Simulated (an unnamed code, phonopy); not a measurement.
```
! title: NaCl (Fm-3m): thermal expansion from first principles
! method: DFT r2SCAN, scalar-relativistic, plane waves, PAW
! program: the unnamed code and phonopy 4.10.0
! settings of one run: cutoff 580 eV, 8×8×8 k-mesh, fixed occupations, search for lower states off, highest temperature 800 K, menu sort level, 4×4×4 q-mesh, PAW set soft 2
! cost: 4 runs, 68 min in all on 4 threads of Arm Neoverse V2, shared host (the runs of this entry)
! notes: The database entry behind the starting cell differs from later determinations by our own check (an axis about 0.4 % short against later determinations). The program’s warnings: thermal expansion settings. Between 298.15 and 800 K the bulk modulus falls by 70 % and the Grüneisen parameter grows; in this range the quasi-harmonic approximation, which lacks anharmonicity at fixed volume, tends to overshoot.
! settings of these figures: r2SCAN, 580 eV, k 8×8×8, q 4×4×4
! volume expansion coefficient at 298 K: 133.2 1e-6/K
! C_P at 298 K: 25.60 J/mol-atom/K
! entropy at 298 K: 36.60 J/mol-atom/K
! isothermal bulk modulus at 298 K: 22.41 GPa
! Grüneisen parameter at 298 K: 1.718
! volume at 298 K: 22.91 Å³/atom
! principal linear expansion coefficients at 298 K: 44.38, 44.38, 44.38 1e-6/K
CELL_PARAMETERS angstrom
0.00000 2.80398 2.80398
2.80398 0.00000 2.80398
2.80398 2.80398 0.00000
ATOMIC_POSITIONS crystal
Na 0.00000 0.00000 0.00000
Cl 0.50000 0.50000 0.50000
```

[Logs are printed without paths, hosts, clocks, repeated set-up lines and the standing remarks that a program may print on its own settings, such as how far it seeks lower states.]

[Hosts, paths, dates, database ids (printed as entryN), source tags and the programs' standing remarks are cut or masked in the printed files.]

[A step with changed settings may run another functional than the one named; its input shows which.]
